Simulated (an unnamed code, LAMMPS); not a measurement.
**Which site? N in place of O in amorphous ZrO2 at 4.89 g/cm^3 (84 atoms)**

Aim: make N in place of O at several sites of amorphous ZrO2 at 4.89 g/cm^3 (84 atoms), relax each, and compare their energies.

Main program and level: unnamed code; Kohn-Sham DFT, PBE, PAW (set soft_2), plane waves.

**1. Set-up**

The cell holds 84 atoms: 28 Zr and 56 O. Cell: a = 10.544 Å, b = 10.544 Å, c = 10.544 Å, α = 90.0°, β = 90.0°, γ = 90.0°. 84 atoms (28 Zr, 56 O) placed at random at 4.89 g/cm³, melted at 5000 K for 10 ps at fixed volume with the Morse and Coulomb pair potential with partial charges (Pedone, Malavasi, Menziani, Cormack and Segre, J. Phys. Chem. B 110, 11780 (2006)). Quenched from 5000 K to 300 K at 50 K/ps and fixed volume, held 5 ps, then minimised at fixed cell.

What the set-up can't give: The quench rate of 50 K/ps far exceeds what a furnace or splat quench reaches, so expect more defects and frozen-in strain than in a real sample. The starting topology of bonds comes from the classical model, and needn't be the one that DFT or experiment would give. Sampling is at Γ alone, for a cell whose shortest periodic width is 11 Å.

**2. Single point at the start**

The forces at the start show how far the geometry lies from a minimum of this functional.

input.yaml

```yaml
crystal:
  lattice:
    - [10.5436, 0.0, 0.0]
    - [0.0, 10.5436, 0.0]
    - [0.0, 0.0, 10.5436]
  atoms:
    - { symbol: Zr, position: [0.6664, 0.28078, 0.31342] }
    - { symbol: Zr, position: [0.96913, 0.69006, 0.90798] }
    - { symbol: Zr, position: [0.04261, 0.07081, 0.37536] }
    - { symbol: Zr, position: [0.7299, 0.89466, 0.31074] }
    - { symbol: Zr, position: [0.44847, 0.4824, 0.94506] }
    - { symbol: Zr, position: [0.44543, 0.55953, 0.41226] }
    - { symbol: Zr, position: [0.69307, 0.56805, 0.15918] }
    - { symbol: Zr, position: [0.89441, 0.15795, 0.72901] }
    - { symbol: Zr, position: [0.31167, 0.3073, 0.20505] }
    - { symbol: Zr, position: [0.00183, 0.38055, 0.28999] }
    - { symbol: Zr, position: [0.78192, 0.43385, 0.89726] }
    - { symbol: Zr, position: [0.22139, 0.63723, 0.15514] }
    - { symbol: Zr, position: [0.71861, 0.93507, 0.87661] }
    - { symbol: Zr, position: [0.30532, 0.00995, 0.62506] }
    - { symbol: Zr, position: [0.61135, 0.05702, 0.55296] }
    - { symbol: Zr, position: [0.08357, 0.38729, 0.94406] }
    - { symbol: Zr, position: [0.36275, 0.20376, 0.84207] }
    - { symbol: Zr, position: [0.23094, 0.34541, 0.52453] }
    - { symbol: Zr, position: [0.70661, 0.71632, 0.6419] }
    - { symbol: Zr, position: [0.60114, 0.40404, 0.64585] }
    - { symbol: Zr, position: [0.01404, 0.55514, 0.62575] }
    - { symbol: Zr, position: [0.17806, 0.9451, 0.0685] }
    - { symbol: Zr, position: [0.44169, 0.79658, 0.9011] }
    - { symbol: Zr, position: [0.98467, 0.72502, 0.36345] }
    - { symbol: Zr, position: [0.87053, 0.13111, 0.10104] }
    - { symbol: Zr, position: [0.51023, 0.06998, 0.1441] }
    - { symbol: Zr, position: [0.26429, 0.67939, 0.667] }
    - { symbol: Zr, position: [0.35073, 0.87078, 0.34827] }
    - { symbol: O, position: [0.37702, 0.72176, 0.51173] }
    - { symbol: O, position: [0.29141, 0.7838, 0.02851] }
    - { symbol: O, position: [0.59121, 0.81567, 0.77262] }
    - { symbol: O, position: [0.03023, 0.41187, 0.48622] }
    - { symbol: O, position: [0.5427, 0.96032, 0.97508] }
    - { symbol: O, position: [0.2736, 0.37197, 0.89762] }
    - { symbol: O, position: [0.87227, 0.65808, 0.53972] }
    - { symbol: O, position: [0.95282, 0.50155, 0.81138] }
    - { symbol: O, position: [0.31989, 0.8544, 0.7404] }
    - { symbol: O, position: [0.43885, 0.992, 0.48348] }
    - { symbol: O, position: [0.68887, 0.07996, 0.3694] }
    - { symbol: O, position: [0.40678, 0.21457, 0.04469] }
    - { symbol: O, position: [0.50343, 0.34684, 0.80731] }
    - { symbol: O, position: [0.53863, 0.90273, 0.2565] }
    - { symbol: O, position: [0.97914, 0.11876, 0.55804] }
    - { symbol: O, position: [0.47292, 0.08771, 0.71182] }
    - { symbol: O, position: [0.08719, 0.69706, 0.75113] }
    - { symbol: O, position: [0.6399, 0.26354, 0.51459] }
    - { symbol: O, position: [0.17104, 0.23023, 0.36575] }
    - { symbol: O, position: [0.47256, 0.22051, 0.28232] }
    - { symbol: O, position: [0.77439, 0.95275, 0.12274] }
    - { symbol: O, position: [0.38813, 0.62124, 0.81545] }
    - { symbol: O, position: [0.80805, 0.42587, 0.26159] }
    - { symbol: O, position: [0.82838, 0.78369, 0.80158] }
    - { symbol: O, position: [0.34298, 0.4837, 0.11039] }
    - { symbol: O, position: [0.28972, 0.44198, 0.35615] }
    - { symbol: O, position: [0.76832, 0.31213, 0.74072] }
    - { symbol: O, position: [0.05062, 0.06117, 0.16428] }
    - { symbol: O, position: [0.73996, 0.03709, 0.69967] }
    - { symbol: O, position: [0.32247, 0.00337, 0.19449] }
    - { symbol: O, position: [0.04166, 0.25432, 0.80783] }
    - { symbol: O, position: [0.26736, 0.19894, 0.65158] }
    - { symbol: O, position: [0.12609, 0.33837, 0.13667] }
    - { symbol: O, position: [0.1494, 0.80541, 0.24553] }
    - { symbol: O, position: [0.54332, 0.66149, 0.01927] }
    - { symbol: O, position: [0.10449, 0.57684, 0.00369] }
    - { symbol: O, position: [0.90943, 0.20479, 0.28992] }
    - { symbol: O, position: [0.67933, 0.18334, 0.13747] }
    - { symbol: O, position: [0.92318, 0.91111, 0.36582] }
    - { symbol: O, position: [0.78857, 0.70775, 0.27122] }
    - { symbol: O, position: [0.11815, 0.68183, 0.50576] }
    - { symbol: O, position: [0.68887, 0.54631, 0.75971] }
    - { symbol: O, position: [0.4229, 0.41379, 0.55273] }
    - { symbol: O, position: [0.57234, 0.4709, 0.28951] }
    - { symbol: O, position: [0.82732, 0.59446, 0.01221] }
    - { symbol: O, position: [0.19832, 0.9672, 0.46093] }
    - { symbol: O, position: [0.90099, 0.32103, 0.01344] }
    - { symbol: O, position: [0.25285, 0.05308, 0.91494] }
    - { symbol: O, position: [0.19843, 0.49297, 0.64983] }
    - { symbol: O, position: [0.02713, 0.8505, 0.99303] }
    - { symbol: O, position: [0.62933, 0.43484, 0.01964] }
    - { symbol: O, position: [0.67877, 0.86284, 0.50642] }
    - { symbol: O, position: [0.05613, 0.5698, 0.26271] }
    - { symbol: O, position: [0.84832, 0.08087, 0.91012] }
    - { symbol: O, position: [0.37206, 0.68593, 0.27666] }
    - { symbol: O, position: [0.60474, 0.57739, 0.5352] }
kpoints:
  mp_grid: { grid: [1, 1, 1] }
hamiltonian:
  xc: pbe
scf:
  occupations: { method: fermi_dirac, width: 0.025 }
output:
  forces: true
```

Command:

```sh
$ dft run input.yaml --threads 4 --pin off --max-ram 8192MiB --backend cpu --events-out ev --progress --plain --runs-dir out
```

Numbers of over 12 decimals in the logs are rounded to 6 here.

The log of the run:

```text
[...]
Pseudopotentials: kind: paw
Pseudopotential: Zr, paw, valence charge 12, recommended cutoff 420 eV (normal), Zr.paw
Pseudopotential: O, paw, valence charge 6, recommended cutoff 420 eV (normal), O.paw
[... 5 lines on functional and potentials left out ...]
Crystal: 84 atoms, lattice volume = 1172.106 Å³
Basis set: ecut = 420 eV, 22983 PW (Γ), exchange–correlation on 144×144×144 points (8 copies of the dense FFT grid, shifted against one another)
Bands: 420, of which v1, the nominal top of the filled ones, is band 336 counted from 1 (335 counted from 0)
Symmetry: 1 space group operations
Space group: P1 (ITA 1), of the structure as read, at distance tolerance 1.1e-4 Å
k-points: 1
[... 5 lines on functional and potentials left out ...]
Initial density: superposition of atomic densities (neutral atoms: chi_scale 0, normalization atom), corrected by the library's trained network
Initial wavefunctions: pseudopotential atomic-orbital guess
[...]
SCF iter   1: F=—  HF=-149056.535111 eV  |F-HF|=—  |Δ(HF+E_count)|=         —  Δρ=4.03e-3  dr2=1.52e-1  ethr=1.77e-3  ⟨swp⟩=5.0  Hψ=1567  notcnv=0  defer=41
preconditioner: auto → Resta (q_TF=auto, 2.487 Å⁻¹)  ε∞=3.8  [insulator: Δε(μ)=3.156 eV  Ē_g=16.022 eV  σ=0.025 eV  W_gap=1.00  n_scr=304 (ndim 8)  ℏωp=26.9 eV  f_vac=0.077  D(μ)=0.00/eV (n_scr^D=0)  ε∞_Penn≈3.8]
SCF iter   2: F=—  HF=-149056.519114 eV  |F-HF|=—  |Δ(HF+E_count)|=   1.60e-2  Δρ=2.13e-3  dr2=2.64e-2  ethr=2.27e-5  ⟨swp⟩=2.0  Hψ=826  notcnv=0  defer=77
SCF iter   3: F=—  HF=-149056.522268 eV  |F-HF|=—  |Δ(HF+E_count)|=   3.15e-3  Δρ=9.74e-4  dr2=7.53e-3  ethr=3.93e-6  ⟨swp⟩=2.0  Hψ=545  notcnv=0  defer=46
automatic band count: iteration 3 solves 389 bands in place of 420: the levels show a gap, and the empty bands left out lie too high to hold charge; the band table lists the bands solved (type scf.n_extra_bands for more)
SCF iter   4: F=—  HF=-149056.524867 eV  |F-HF|=—  |Δ(HF+E_count)|=   2.60e-3  Δρ=2.36e-4  dr2=6.42e-4  ethr=1.12e-6  ⟨swp⟩=2.0  Hψ=520  notcnv=0  defer=46
SCF iter   5: F=—  HF=-149056.525307 eV  |F-HF|=—  |Δ(HF+E_count)|=   4.40e-4  Δρ=1.81e-4  dr2=3.78e-4  ethr=9.56e-8  ⟨swp⟩=2.0  Hψ=520  notcnv=0  defer=46
[...]
SCF iter  10: F=—  HF=-149056.527988 eV  |F-HF|=—  |Δ(HF+E_count)|=   2.36e-7  Δρ=3.94e-6  dr2=1.79e-7  ethr=1.49e-11  ⟨swp⟩=4.0  Hψ=1236  notcnv=0
SCF iter  11: F=-149056.527988 eV  HF=-149056.527988 eV  |F-HF|=8.67e-9  |Δ(HF+E_count)|=   3.46e-9  Δρ=8.43e-7  dr2=8.21e-9  ethr=1.49e-11  ⟨swp⟩=2.0  Hψ=1135  notcnv=0
SCF 1 converged in 11 iterations: F = -149056.527988 eV  dr2 = 8.21e-9
[...]
SCF converged after 11 iterations
Free energy (F): -149056.527988 eV
Harris-Foulkes:  -149056.527988 eV  (|F-HF|=8.67e-9)
Internal energy: -149056.527988 eV  (E = F + TS)
E sigma→0 (E₀):  -149056.527988 eV
Fermi energy:    9.710755 eV
--- Per-component energies (eV) ---
[...]
Σ components = -149056.527988   (vs F -149056.527988, Δ=0.00e0)
--- Forces (eV/Å), atoms counted from 1 ---
  atom   1  Zr     0.04642875    -0.32476462    -0.21707509
  atom   2  Zr     0.80130017     1.67490452     0.78674994
  atom   3  Zr     0.03435024     0.10035264     1.41079327
  atom   4  Zr    -0.39828723     0.05959087    -0.92845083
[...]
atom  84  O      0.11517545    -0.00027587     0.30087909
  max |Σ_I F_I| component: 3.60e-5 eV/Å
```

It took 14 s on 4 threads of AMD EPYC 7B13 (Zen 3), shared host; peak memory 1.7 GiB; 48 s of CPU time.

In the SCF lines HF is the Harris–Foulkes energy and dr2 the Hartree energy of the density residual, in eV; the loop may stop once dr2 is under the threshold and the program's other checks hold. Hψ counts applications of the Hamiltonian.

The r.m.s. force at the start is 0.43 eV/Å.

**3. Relaxation**

The atoms are relaxed in the fixed cell, aiming at the force tolerance of the input.

input.yaml

```yaml
crystal:
  lattice:
    - [10.5436, 0.0, 0.0]
    - [0.0, 10.5436, 0.0]
    - [0.0, 0.0, 10.5436]
  atoms:
    [... the 84 atom lines of step 2 ...]
kpoints:
  mp_grid: { grid: [1, 1, 1] }
hamiltonian:
  xc: pbe
scf:
  occupations: { method: fermi_dirac, width: 0.025 }
output:
  forces: true
relax:
  f_tol: 0.05
  max_steps: 150
```

The log of the run:

```text
[...]
Crystal: 84 atoms, lattice volume = 1172.106 Å³
Basis set: ecut = 420 eV, 22983 PW (Γ), exchange–correlation on 144×144×144 points (8 copies of the dense FFT grid, shifted against one another)
Bands: 420, of which v1, the nominal top of the filled ones, is band 336 counted from 1 (335 counted from 0)
Symmetry: 1 space group operations
[...]
k-points: 1
[...]
SCF iter   1: F=—  HF=-149056.535111 eV  |F-HF|=—  |Δ(HF+E_count)|=         —  Δρ=4.03e-3  dr2=1.52e-1  ethr=1.77e-3  ⟨swp⟩=5.0  Hψ=1567  notcnv=0  defer=41
[...]
SCF iter   6: F=-149056.527974 eV  HF=-149056.527938 eV  |F-HF|=3.51e-5  |Δ(HF+E_count)|=   2.84e-6  Δρ=5.61e-5  dr2=3.79e-5  ethr=9.30e-9  ⟨swp⟩=3.0  Hψ=1355  notcnv=0
SCF 1 converged in 6 iterations: F = -149056.527974 eV  dr2 = 3.79e-5
[...]
relax step   1: F+E_penalty+E_count = -149056.52797359 eV  Δ(F+E_penalty+E_count) = +0.000e0 eV  max|allowed force component| = 1.933e0 eV/Å  Δτ_max = 0.0000 Å  (6 SCF iters, dr2 threshold 6.25e-5 eV, accepted)
[...]
relax step   2: F+E_penalty+E_count = -149057.45772670 eV  Δ(F+E_penalty+E_count) = -9.298e-1 eV  max|allowed force component| = 7.710e-1 eV/Å  Δτ_max = 0.1230 Å  (7 SCF iters, dr2 threshold 1.00e-4 eV, accepted)
[...]
relax step   3: F+E_penalty+E_count = -149057.88147365 eV  Δ(F+E_penalty+E_count) = -4.237e-1 eV  max|allowed force component| = 5.001e-1 eV/Å  Δτ_max = 0.0740 Å  (6 SCF iters, dr2 threshold 3.72e-5 eV, accepted)
relax step   4: F+E_penalty+E_count = -149058.24907080 eV  Δ(F+E_penalty+E_count) = -3.676e-1 eV  max|allowed force component| = 2.798e-1 eV/Å  Δτ_max = 0.2000 Å  (7 SCF iters, dr2 threshold 3.98e-5 eV, accepted)
relax step   5: F+E_penalty+E_count = -149058.38640810 eV  Δ(F+E_penalty+E_count) = -1.373e-1 eV  max|allowed force component| = 1.813e-1 eV/Å  Δτ_max = 0.2000 Å  (7 SCF iters, dr2 threshold 2.45e-5 eV, accepted)
relax step   6: F+E_penalty+E_count = -149058.36780822 eV  Δ(F+E_penalty+E_count) = +1.860e-2 eV  max|allowed force component| = 3.137e-1 eV/Å  Δτ_max = 0.2000 Å  (7 SCF iters, dr2 threshold 1.03e-5 eV, rejected (line search))
relax step   7: F+E_penalty+E_count = -149058.41407265 eV  Δ(F+E_penalty+E_count) = -2.766e-2 eV  max|allowed force component| = 1.269e-1 eV/Å  Δτ_max = 0.0950 Å  (10 SCF iters, accepted)
relax step   8: F+E_penalty+E_count = -149058.42305064 eV  Δ(F+E_penalty+E_count) = -8.978e-3 eV  max|allowed force component| = 8.210e-2 eV/Å  Δτ_max = 0.0919 Å  (7 SCF iters, dr2 threshold 6.76e-6 eV, accepted)
relax step   9: F+E_penalty+E_count = -149058.42484813 eV  Δ(F+E_penalty+E_count) = -1.797e-3 eV  max|allowed force component| = 3.972e-2 eV/Å  Δτ_max = 0.0781 Å  (7 SCF iters, dr2 threshold 2.82e-6 eV, accepted)
relax step  10: F+E_penalty+E_count = -149058.42484841 eV  Δ(F+E_penalty+E_count) = -2.845e-7 eV  max|allowed force component| = 3.972e-2 eV/Å  Δτ_max = 0.0000 Å  (4 SCF iters, accepted)
relax step  11: F+E_penalty+E_count = -149058.42548685 eV  Δ(F+E_penalty+E_count) = -6.384e-4 eV  max|allowed force component| = 1.373e-1 eV/Å  Δτ_max = 0.0756 Å  (9 SCF iters, accepted)
relax step  12: F+E_penalty+E_count = -149058.42738488 eV  Δ(F+E_penalty+E_count) = -1.898e-3 eV  max|allowed force component| = 3.477e-2 eV/Å  Δτ_max = 0.0179 Å  (4 SCF iters, dr2 threshold 1.88e-5 eV, accepted)
[...]
relax step  13: F+E_penalty+E_count = -149058.42738878 eV  Δ(F+E_penalty+E_count) = -3.900e-6 eV  max|allowed force component| = 3.589e-2 eV/Å  Δτ_max = 0.0000 Å  (4 SCF iters, accepted)
SCF converged after 4 iterations
Free energy (F): -149058.427389 eV
[...]
Internal energy: -149058.427389 eV  (E = F + TS)
E sigma→0 (E₀):  -149058.427389 eV
Fermi energy:    9.711744 eV
[...]
--- Forces (eV/Å), atoms counted from 1 ---
  atom   1  Zr    -0.00399908    -0.00646787     0.00711701
  atom   2  Zr     0.01024250     0.00143687     0.00053217
  atom   3  Zr     0.02018736     0.01393341    -0.00231840
  atom   4  Zr    -0.01243330     0.01317801    -0.00945773
  atom   5  Zr     0.01662847     0.01084360    -0.01272435
  atom   6  Zr    -0.00410877    -0.01017688     0.00070981
  atom   7  Zr     0.01494213    -0.00356045     0.00896653
  atom   8  Zr     0.00447889    -0.00066355    -0.00091134
  atom   9  Zr    -0.00538513     0.00482992    -0.01626885
  atom  10  Zr     0.01018068    -0.00230887     0.01372992
  atom  11  Zr     0.02339057    -0.00117353    -0.02678177
  atom  12  Zr    -0.00995984     0.00440907    -0.00140580
  atom  13  Zr     0.01552655    -0.00369325     0.00439747
  atom  14  Zr    -0.00821968    -0.00204511    -0.00454466
[...]
atom  83  O      0.00169306    -0.00450836    -0.01063483
  atom  84  O     -0.00448227     0.01042692     0.00045918
  max |Σ_I F_I| component: 9.73e-5 eV/Å
--- Relaxed structure (13 steps of the walk, 12 accepted, 0 SCFs on fresh bases) ---
  F+E_penalty+E_count = -149058.42738878 eV   max|allowed force component| = 3.589e-2 eV/Å
  atoms:
    - { symbol: Zr, position: [0.673347, 0.276124, 0.323247] }
    - { symbol: Zr, position: [0.976736, 0.694257, 0.910508] }
    - { symbol: Zr, position: [0.034548, 0.076229, 0.394791] }
    - { symbol: Zr, position: [0.730310, 0.889949, 0.319163] }
[...]
- { symbol: O, position: [0.594354, 0.576206, 0.544879] }
```

It took 100 s on 4 threads; peak memory 1.7 GiB.

The relaxation converged after 13 steps, 1.90 eV below its start, with a largest force component of 0.036 eV/Å.

(Part 1 of 3 ends here.)

[Logs are printed without paths, hosts, clocks, repeated set-up lines and the standing remarks that a program may print on its own settings, such as how far it seeks lower states.]

[Hosts, paths, dates, database ids (printed as entryN), source tags and the programs' standing remarks are cut or masked in the printed files.]
